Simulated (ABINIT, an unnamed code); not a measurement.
# Er (P6_3/mmc): electron-phonon coupling, part 5 of 6

How strong is the electron-phonon coupling in Er (P6_3/mmc)?

ABINIT 10.8.3; DFT PBE, scalar-relativistic, plane waves, PseudoDojo norm-conserving, 4f in core pseudopotentials.

So far, electron-phonon coupling constant: step 10 (coupling on the Fermi surface) 0.694. Also logarithmic mean frequency weighted by the coupling (K): step 10 106. The relaxed cell has a = 3.564, c = 5.564 Å (conventional setting).

### Step 11. Electron-phonon sums

The same sum with Gaussians of 0.14 eV shows how far λ hangs on the way of summing.

File eph.abi:

```
# electron-phonon driver
optdriver 7
eph_task 1
getwfk_filepath "nscfo_WFK"
getddb_filepath "all_DDB"
getdvdb_filepath "all_DVDB"
ddb_ngqpt 4 4 2
eph_intmeth 1
eph_fsmear 0.005
eph_fsewin 0.15
symdynmat 0
dipdip 0
dipquad 0
quadquad 0
ph_ngqpt 12 12 12
ph_nqshift 1
ph_qshift 0.0 0.0 0.0
ph_intmeth 1
ph_smear 3.0 meV
ph_ndivsm 8
ph_nqpath 8
ph_qpath 
    0.0 0.0 0.0
    0.5 0.0 0.0
    0.33333333 0.33333333 0.0
    0.0 0.0 0.0
    0.0 0.0 0.5
    0.5 0.0 0.5
    0.33333333 0.33333333 0.5
    0.0 0.0 0.5
prtphdos 0

# basis, mesh and filling
ecut 22.0
ngkpt 24 24 12
nshiftk 1
shiftk 0.0 0.0 0.0
istwfk *1
occopt 7
tsmear 0.01
nband 18
nstep 100
diemac 1000000.0
prtebands 0
prtgsr 0

# cell and atoms
acell 3*1.0 Angstrom
rprim 
    3.563923418 0.0 0.0
    -1.781961709 3.086448217 0.0
    0.0 0.0 5.563654283
ntypat 1
znucl 68
natom 2
typat 1 1
xred 
    1/3 2/3 0.25
    2/3 1/3 0.75
pp_dirpath "./pseudo"
pseudos "Er.upf"
```

Launch:

```bash
$ OMP_NUM_THREADS=1 mpirun -n 16 abinit eph.abi > eph.log
```

eph.abo, the main output file:

```text
[banners, grids, parts of the stress and lines that vanish by symmetry left out]
- input  file    -> eph.abi
- output file    -> eph.abo
- root for input  files -> ephi
- root for output files -> epho

 Symmetries : space group P6_3/m m c (#194); Bravais hP (primitive hexag.)
================================================================================
 Values of the parameters that define the memory need of the present run
     intxc =       0    ionmov =       0      iscf =       7    lmnmax =       7
     lnmax =       7     mgfft =      48  mpssoang =       4    mqgrid =    3001
     natom =       2  nloc_mem =       1    nspden =       1   nspinor =       1
    nsppol =       1      nsym =      24    n1xccc =    2501    ntypat =       1
    occopt =       7   xclevel =       2
-    mband =          18        mffmem =           1         mkmem =          27
       mpw =        2070          nfft =       43200          nkpt =         427
================================================================================
================================================================================

--------------------------------------------------------------------------------
------------- Echo of variables that govern the present computation ------------
--------------------------------------------------------------------------------
-
- outvars: echo of selected default values
-   iomode0 =  0 , fftalg0 =312 , wfoptalg0 =  0
-
- outvars: echo of global parameters not present in the input file
-  max_nthreads =    1
-
 -outvars: echo values of preprocessed input variables --------
            acell      1.8897261259E+00  1.8897261259E+00  1.8897261259E+00 Bohr
              amu      1.67260000E+02
        ddb_ngqpt        4    4    2
           dipdip           0
          dipquad           0
             ecut      2.20000000E+01 Hartree
       eph_fsewin      1.50000000E-01 Hartree
       eph_fsmear      5.00000000E-03 Hartree
      eph_intmeth           1
-          fftalg         312
           istwfk        1    0    0    0    0    0    0    0    0    0
                         0    0    1    0    0    0    0    0    0    0
                         0    0    0    0    0    0    0    0    0    0
                         0    0    0    0    0    0    0    0    0    0
                         0    0    0    0    0    0    0    0    0    0
                       outvar_i_n : Printing only first  50 k-points.
              ixc     -101130
              kpt      0.00000000E+00  0.00000000E+00  0.00000000E+00
                       4.16666667E-02  0.00000000E+00  0.00000000E+00
                       8.33333333E-02  0.00000000E+00  0.00000000E+00
                       1.25000000E-01  0.00000000E+00  0.00000000E+00
                       [...]
                       outvar_i_n : Printing only first  50 k-points.
         kptrlatt       24    0    0      0   24    0      0    0   12
          kptrlen      1.26165394E+02
P           mkmem          27
            natom           2
            nband          18
            ngfft          30      30      48
             nkpt         427
            nstep         100
             nsym          24
           ntypat           1
              occ      2.000000  2.000000  2.000000  2.000000  2.000000  2.000000
                       2.000000  2.000000  2.000000  2.000000  2.000000  0.000000
                       0.000000  0.000000  0.000000  0.000000  0.000000  0.000000
                       2.000000  2.000000  2.000000  2.000000  2.000000  2.000000
                       [...]
                       prtocc : prtvol=0, do not print more k-points.
           occopt           7
        optdriver           7
       ph_intmeth        1
        ph_ndivsm           8
         ph_ngqpt       12   12   12
        ph_nqpath           8
         ph_smear      1.10247967E-04 Hartree
        prtebands           0
           prtgsr           0
         prtphdos           0
         quadquad           0
            rprim      3.5639234180E+00  0.0000000000E+00  0.0000000000E+00
                      -1.7819617090E+00  3.0864482170E+00  0.0000000000E+00
                       0.0000000000E+00  0.0000000000E+00  5.5636542830E+00
          spgroup         194
        symdynmat        0
           symrel      1  0  0   0  1  0   0  0  1      -1  0  0   0 -1  0   0  0 -1
                       0  1  0   1  0  0   0  0  1       0 -1  0  -1  0  0   0  0 -1
                       1  1  0  -1  0  0   0  0  1      -1 -1  0   1  0  0   0  0 -1
                      -1  0  0   1  1  0   0  0  1       1  0  0  -1 -1  0   0  0 -1
                       [...]
            tnons      0.0000000  0.0000000  0.0000000     0.0000000  0.0000000  0.0000000
                       0.0000000  0.0000000  0.5000000     0.0000000  0.0000000  0.5000000
                       0.0000000  0.0000000  0.5000000     0.0000000  0.0000000  0.5000000
                       0.0000000  0.0000000  0.0000000     0.0000000  0.0000000  0.0000000
                       [...]
            typat      1  1
              wtk        0.00014    0.00087    0.00087    0.00087    0.00087    0.00087
                         0.00087    0.00087    0.00087    0.00087    0.00087    0.00087
                         0.00043    0.00087    0.00174    0.00174    0.00174    0.00174
                         0.00174    0.00174    0.00174    0.00174    0.00174    0.00174
                       [...]
                       outvars : Printing only first  50 k-points.
           xangst      1.2388132489E-17  2.0576321447E+00  1.3909135707E+00
                       1.7819617090E+00  1.0288160723E+00  4.1727407123E+00
            xcart      2.3410177616E-17  3.8883612213E+00  2.6284457135E+00
                       3.3674195969E+00  1.9441806106E+00  7.8853371406E+00
             xred      3.3333333333E-01  6.6666666667E-01  2.5000000000E-01
                       6.6666666667E-01  3.3333333333E-01  7.5000000000E-01
            znucl       68.00000

================================================================================

 chkinp: Checking input parameters for consistency.

================================================================================
== DATASET  1 ==================================================================
-   mpi_nproc: 16, omp_nthreads: 1 (-1 if OMP is not activated)

--- !DatasetInfo
iteration_state: {dtset: 1, }
dimensions: {natom: 2, nkpt: 427, mband: 18, nsppol: 1, nspinor: 1, nspden: 1, mpw: 2070, }
cutoff_energies: {ecut:  22.0, pawecutdg:  -1.0, }
electrons: {nelect:   2.20000000E+01, charge:   0.00000000E+00, occopt:   7.00000000E+00, tsmear:   1.00000000E-02, }
meta: {optdriver: 7, eph_task: 1, }
...

 mkfilename: getwfk from: nscfo_WFK

 mkfilename: getddb from: all_DDB

 mkfilename: getdvdb from: all_DVDB

- Reading GS states from WFK file: nscfo_WFK
- Reading DDB from file: all_DDB
- Reading DVDB from file: all_DVDB

  ==== Info on the Cryst% object ====
 Real(R)+Recip(G) space primitive vectors, cartesian coordinates (Bohr,Bohr^-1):
 R(1)=  6.7348392  0.0000000  0.0000000  G(1)=  0.1484816  0.0857259  0.0000000
 R(2)= -3.3674196  5.8325418  0.0000000  G(2)=  0.0000000  0.1714518  0.0000000
 R(3)=  0.0000000  0.0000000 10.5137829  G(3)=  0.0000000  0.0000000  0.0951132
 Unit cell volume ucvol=  4.1299434E+02 bohr^3
 Angles (23,13,12)=  9.00000000E+01  9.00000000E+01  1.20000000E+02 degrees
 Time-reversal symmetry is present
 Reduced atomic positions [iatom, xred, symbol]:
    1)    0.3333333  0.6666667  0.2500000  Er
    2)    0.6666667  0.3333333  0.7500000  Er

 DDB file with 8 blocks has been read.
- Cannot find dielectric tensor and Born effective charges in DDB file: all_DDB
 Values initialized with zeros.
- Cannot find quadrupole tensor in DDB file: all_DDB
 Values initialized with zeros.
       Homogeneous q point set in the B.Z.
 Grid q points  :       32
  1)   0.00000000E+00  0.00000000E+00  0.00000000E+00
  2)   2.50000000E-01  0.00000000E+00  0.00000000E+00
  3)   5.00000000E-01  0.00000000E+00  0.00000000E+00
  4)  -2.50000000E-01  0.00000000E+00  0.00000000E+00
  5)   0.00000000E+00  2.50000000E-01  0.00000000E+00
  6)   2.50000000E-01  2.50000000E-01  0.00000000E+00
  7)   5.00000000E-01  2.50000000E-01  0.00000000E+00
  8)  -2.50000000E-01  2.50000000E-01  0.00000000E+00
  9)   0.00000000E+00  5.00000000E-01  0.00000000E+00
 10)   2.50000000E-01  5.00000000E-01  0.00000000E+00
 11)   5.00000000E-01  5.00000000E-01  0.00000000E+00
 12)  -2.50000000E-01  5.00000000E-01  0.00000000E+00
 13)   0.00000000E+00 -2.50000000E-01  0.00000000E+00
 14)   2.50000000E-01 -2.50000000E-01  0.00000000E+00
[...]
26)   2.50000000E-01  5.00000000E-01  5.00000000E-01
 27)   5.00000000E-01  5.00000000E-01  5.00000000E-01
 28)  -2.50000000E-01  5.00000000E-01  5.00000000E-01
 29)   0.00000000E+00 -2.50000000E-01  5.00000000E-01
 30)   2.50000000E-01 -2.50000000E-01  5.00000000E-01
 31)   5.00000000E-01 -2.50000000E-01  5.00000000E-01
 32)  -2.50000000E-01 -2.50000000E-01  5.00000000E-01

 The interatomic forces have been obtained

--- Pseudopotential description ------------------------------------------------
- pspini: atom type   1  psp file is ./pseudo/Er.upf

   1.24190340E+03                                ecore*ucvol(ha*bohr**3)
--------------------------------------------------------------------------------

 Linear tetrahedron method.
 Mesh step:  10.0 (meV) with npts: 6307
 From emin: -48.8 to emax:  14.3 (eV)
 Number of k-points in the IBZ: 427
 Fermi level:   6.47160759E+00 (eV)
 Total electron DOS at Fermi level in states/eV:   3.49707836E+00
 Total number of electrons at eF:   22.0

- Writing electron DOS to file: epho_EDOS

 ==== Fermi surface info ====
 FS integration done with gaussian method and broadening:  0.1 (meV)
 Total number of k-points in the full mesh: 6912
 For spin: 1
    Number of BZ k-points close to the Fermi surface: 6912 [100.0 %]
    Maximum number of bands crossing the Fermi level: 10
    min band: 9
    Max band: 18

 q-point =    0.000000E+00    0.000000E+00    0.000000E+00
 Mode number    Frequency (Ha)  Linewidth (Ha)  Lambda(q,n)
    1        0.000000E+00    0.000000E+00    0.000000E+00
    2        0.000000E+00    0.000000E+00    0.000000E+00
    3        0.000000E+00    0.000000E+00    0.000000E+00
    4        3.050416E-04    7.645520E-06    2.748419E-01
    5        3.050416E-04    7.645509E-06    2.748414E-01
    6        5.177265E-04    4.397231E-06    5.487475E-02

 q-point =    2.500000E-01    0.000000E+00    0.000000E+00
 Mode number    Frequency (Ha)  Linewidth (Ha)  Lambda(q,n)
    1        1.957717E-04    1.097930E-06    9.582280E-02
    2        2.010637E-04    1.129901E-06    9.349041E-02
    3        3.206779E-04    3.220614E-06    1.047598E-01
    4        3.707745E-04    4.543104E-06    1.105419E-01
    5        4.065268E-04    6.367722E-06    1.288842E-01
    6        5.130651E-04    2.404173E-06    3.055025E-02

 q-point =    5.000000E-01    0.000000E+00    0.000000E+00
 Mode number    Frequency (Ha)  Linewidth (Ha)  Lambda(q,n)
    1        2.607557E-04    1.669900E-06    8.215178E-02
    2        3.064728E-04    2.487182E-06    8.857638E-02
[...]
q-point =    2.500000E-01    2.500000E-01    0.000000E+00
 Mode number    Frequency (Ha)  Linewidth (Ha)  Lambda(q,n)
[...]
q-point =    0.000000E+00    0.000000E+00    5.000000E-01
 Mode number    Frequency (Ha)  Linewidth (Ha)  Lambda(q,n)
[...]
q-point =    2.500000E-01    0.000000E+00    5.000000E-01
 Mode number    Frequency (Ha)  Linewidth (Ha)  Lambda(q,n)
[...]
q-point =    5.000000E-01    0.000000E+00    5.000000E-01
 Mode number    Frequency (Ha)  Linewidth (Ha)  Lambda(q,n)
[...]
6        4.615006E-04    5.341249E-06    8.388656E-02

 q-point =    2.500000E-01    2.500000E-01    5.000000E-01
 Mode number    Frequency (Ha)  Linewidth (Ha)  Lambda(q,n)
    1        2.502439E-04    4.613468E-06    2.464306E-01
    2        2.502439E-04    4.613469E-06    2.464307E-01
    3        4.088999E-04    4.101845E-06    8.206147E-02
    4        4.088999E-04    4.101845E-06    8.206148E-02
    5        4.679759E-04    3.981276E-06    6.080921E-02
    6        4.679759E-04    3.981276E-06    6.080921E-02

 lambda=   0.6003

== END DATASET(S) ==============================================================
================================================================================

 -outvars: echo values of variables after computation
            acell      1.8897261259E+00  1.8897261259E+00  1.8897261259E+00 Bohr
           etotal      0.0000000000E+00
            fcart      0.0000000000E+00  0.0000000000E+00  0.0000000000E+00
           strten      0.0000000000E+00  0.0000000000E+00  0.0000000000E+00
================================================================================
```

Numbers from this step:

```
electron-phonon coupling constant                   : 0.6003
logarithmic mean frequency weighted by the coupling : 104.1 K
```

Couplings of single modes at the solved wavevectors; frequencies and widths converted from Hartree. Mode couplings, the first 40 of 45 rows:

| q (fractions) | mode | frequency (cm⁻¹) | lambda | linewidth (GHz) |
| --- | --- | --- | --- | --- |
| 0 0 0 | 4 | 66.9 | 0.2748 | 50.31 |
| 0 0 0 | 5 | 66.9 | 0.2748 | 50.31 |
| 0 0 0 | 6 | 113.6 | 0.0549 | 28.93 |
| 0.25 0 0 | 1 | 43 | 0.0958 | 7.22 |
| 0.25 0 0 | 2 | 44.1 | 0.0935 | 7.43 |
| 0.25 0 0 | 3 | 70.4 | 0.1048 | 21.19 |
| 0.25 0 0 | 4 | 81.4 | 0.1105 | 29.89 |
| 0.25 0 0 | 5 | 89.2 | 0.1289 | 41.9 |
| 0.25 0 0 | 6 | 112.6 | 0.0306 | 15.82 |
| 0.5 0 0 | 1 | 57.2 | 0.0822 | 10.99 |
| 0.5 0 0 | 2 | 67.3 | 0.0886 | 16.36 |
| 0.5 0 0 | 3 | 91.1 | 0.1218 | 41.31 |
| 0.5 0 0 | 4 | 100.6 | 0.0491 | 20.26 |
| 0.5 0 0 | 5 | 103.2 | 0.0626 | 27.23 |
| 0.5 0 0 | 6 | 104.1 | 0.0325 | 14.36 |
| 0.25 0.25 0 | 1 | 69 | 0.1146 | 22.28 |
| 0.25 0.25 0 | 2 | 72 | 0.118 | 24.98 |
| 0.25 0.25 0 | 3 | 79.3 | 0.1312 | 33.71 |
| 0.25 0.25 0 | 4 | 97.7 | 0.1036 | 40.41 |
| 0.25 0.25 0 | 5 | 99.9 | 0.0898 | 36.57 |
| 0.25 0.25 0 | 6 | 100.3 | 0.0478 | 19.62 |
| 0 0 0.5 | 1 | 48.6 | 0.0544 | 5.25 |
| 0 0 0.5 | 2 | 48.6 | 0.0544 | 5.25 |
| 0 0 0.5 | 3 | 48.6 | 0.0544 | 5.25 |
| 0 0 0.5 | 4 | 48.6 | 0.0544 | 5.25 |
| 0 0 0.5 | 5 | 82.2 | 0.1006 | 27.74 |
| 0 0 0.5 | 6 | 82.2 | 0.1006 | 27.74 |
| 0.25 0 0.5 | 1 | 64.3 | 0.12 | 20.23 |
| 0.25 0 0.5 | 2 | 64.3 | 0.12 | 20.23 |
| 0.25 0 0.5 | 3 | 64.5 | 0.087 | 14.81 |
| 0.25 0 0.5 | 4 | 64.5 | 0.087 | 14.81 |
| 0.25 0 0.5 | 5 | 94.8 | 0.0618 | 22.66 |
| 0.25 0 0.5 | 6 | 94.8 | 0.0618 | 22.66 |
| 0.5 0 0.5 | 1 | 68.1 | 0.1606 | 30.37 |
| 0.5 0 0.5 | 2 | 68.1 | 0.1606 | 30.37 |
| 0.5 0 0.5 | 3 | 77.6 | 0.0832 | 20.49 |
| 0.5 0 0.5 | 4 | 77.6 | 0.0832 | 20.49 |
| 0.5 0 0.5 | 5 | 101.3 | 0.0839 | 35.14 |
| 0.5 0 0.5 | 6 | 101.3 | 0.0839 | 35.14 |
| 0.25 0.25 0.5 | 1 | 54.9 | 0.2464 | 30.36 |

The run also writes an interpolated α²F; it is smeared by 3 meV, which distorts soft spectra, and is not used here.

λ sums to 0.60 on the q mesh, where the acoustic modes at Γ count as zero, against 0.69 by tetrahedra; the strongest single coupling, 0.27, is that of mode 4 at q = (0 0 0).

### Step 12. Electron-phonon sums

The same sum with Gaussians of 0.27 eV shows how far λ hangs on the way of summing.

Changes to eph.abi since step 11:

```diff
@@ -8,3 +8,3 @@
 eph_intmeth 1
-eph_fsmear 0.005
+eph_fsmear 0.01
 eph_fsewin 0.15
```

eph.abo, the main output file:

```text
[banners, grids, parts of the stress and lines that vanish by symmetry left out]
- input  file    -> eph.abi
- output file    -> eph.abo
- root for input  files -> ephi
[...]
Symmetries : space group P6_3/m m c (#194); Bravais hP (primitive hexag.)
[...]
mpw =        2070          nfft =       43200          nkpt =         427
[...]
== DATASET  1 ==================================================================
[...]
cutoff_energies: {ecut:  22.0, pawecutdg:  -1.0, }
[...]
Total number of k-points in the full mesh: 6912
[...]
lambda=   0.4924
[...]
fcart      0.0000000000E+00  0.0000000000E+00  0.0000000000E+00
           strten      0.0000000000E+00  0.0000000000E+00  0.0000000000E+00
================================================================================

[key lines of the parts left out:]
Fermi level:   6.47160759E+00 (eV)
```

This step gave:

* electron-phonon coupling constant: 0.4924
* logarithmic mean frequency weighted by the coupling: 104.3 K

Couplings of single modes at the solved wavevectors; frequencies and widths converted from Hartree. Mode couplings, the first 40 of 45 rows:

| q (fractions) | mode | frequency (cm⁻¹) | lambda | linewidth (GHz) |
| --- | --- | --- | --- | --- |
| 0 0 0 | 4 | 66.9 | 0.1423 | 26.04 |
| 0 0 0 | 5 | 66.9 | 0.1423 | 26.04 |
| 0 0 0 | 6 | 113.6 | 0.0452 | 23.83 |
| 0.25 0 0 | 1 | 43 | 0.0789 | 5.95 |
| 0.25 0 0 | 2 | 44.1 | 0.0793 | 6.3 |
| 0.25 0 0 | 3 | 70.4 | 0.068 | 13.76 |
| 0.25 0 0 | 4 | 81.4 | 0.0834 | 22.56 |
| 0.25 0 0 | 5 | 89.2 | 0.0995 | 32.35 |
| 0.25 0 0 | 6 | 112.6 | 0.0304 | 15.73 |
| 0.5 0 0 | 1 | 57.2 | 0.0963 | 12.88 |
| 0.5 0 0 | 2 | 67.3 | 0.0911 | 16.84 |
| 0.5 0 0 | 3 | 91.1 | 0.1032 | 35 |
| 0.5 0 0 | 4 | 100.6 | 0.0366 | 15.1 |
| 0.5 0 0 | 5 | 103.2 | 0.054 | 23.51 |
| 0.5 0 0 | 6 | 104.1 | 0.0349 | 15.44 |
| 0.25 0.25 0 | 1 | 69 | 0.096 | 18.68 |
| 0.25 0.25 0 | 2 | 72 | 0.0917 | 19.42 |
| 0.25 0.25 0 | 3 | 79.3 | 0.096 | 24.67 |
| 0.25 0.25 0 | 4 | 97.7 | 0.0754 | 29.41 |
| 0.25 0.25 0 | 5 | 99.9 | 0.0702 | 28.58 |
| 0.25 0.25 0 | 6 | 100.3 | 0.0456 | 18.72 |
| 0 0 0.5 | 1 | 48.6 | 0.052 | 5.02 |
| 0 0 0.5 | 2 | 48.6 | 0.052 | 5.02 |
| 0 0 0.5 | 3 | 48.6 | 0.052 | 5.02 |
| 0 0 0.5 | 4 | 48.6 | 0.052 | 5.02 |
| 0 0 0.5 | 5 | 82.2 | 0.0676 | 18.65 |
| 0 0 0.5 | 6 | 82.2 | 0.0676 | 18.65 |
| 0.25 0 0.5 | 1 | 64.3 | 0.1027 | 17.32 |
| 0.25 0 0.5 | 2 | 64.3 | 0.1027 | 17.32 |
| 0.25 0 0.5 | 3 | 64.5 | 0.0723 | 12.31 |
| 0.25 0 0.5 | 4 | 64.5 | 0.0723 | 12.31 |
| 0.25 0 0.5 | 5 | 94.8 | 0.0518 | 19.01 |
| 0.25 0 0.5 | 6 | 94.8 | 0.0518 | 19.01 |
| 0.5 0 0.5 | 1 | 68.1 | 0.1402 | 26.52 |
| 0.5 0 0.5 | 2 | 68.1 | 0.1402 | 26.52 |
| 0.5 0 0.5 | 3 | 77.6 | 0.072 | 17.72 |
| 0.5 0 0.5 | 4 | 77.6 | 0.072 | 17.72 |
| 0.5 0 0.5 | 5 | 101.3 | 0.0799 | 33.48 |
| 0.5 0 0.5 | 6 | 101.3 | 0.0799 | 33.48 |
| 0.25 0.25 0.5 | 1 | 54.9 | 0.1968 | 24.24 |

The run also writes an interpolated α²F; it is smeared by 3 meV, which distorts soft spectra, and is not used here.

λ sums to 0.49 on the q mesh, where the acoustic modes at Γ count as zero, against 0.69 by tetrahedra; the strongest single coupling, 0.20, is that of mode 1 at q = (0.25 0.25 0.5).

### Step 13. The ways of summing compared

On a dense enough mesh, tetrahedra and narrow Gaussians give the same coupling.

λ by way of summing:

| Fermi-surface sums | lambda (q mesh) | ω_log (K) |
| --- | --- | --- |
| tetrahedra | 0.6942 | 105.5 |
| Gaussian 0.005 Ha | 0.6003 | 104.1 |
| Gaussian 0.01 Ha | 0.4924 | 104.3 |

On the q mesh λ spans 0.49 to 0.69, so the value hangs on the way of summing and is not settled.

(Part 5 of 6 ends here.)

[Host names and launcher messages were left out of these logs when they were recorded.]

[Logs are printed without paths, hosts, clocks, repeated set-up lines and the standing remarks that a program may print on its own settings, such as how far it seeks lower states.]

[Hosts, paths, dates, database ids (printed as entryN), source tags and the programs' standing remarks are cut or masked in the printed files.]
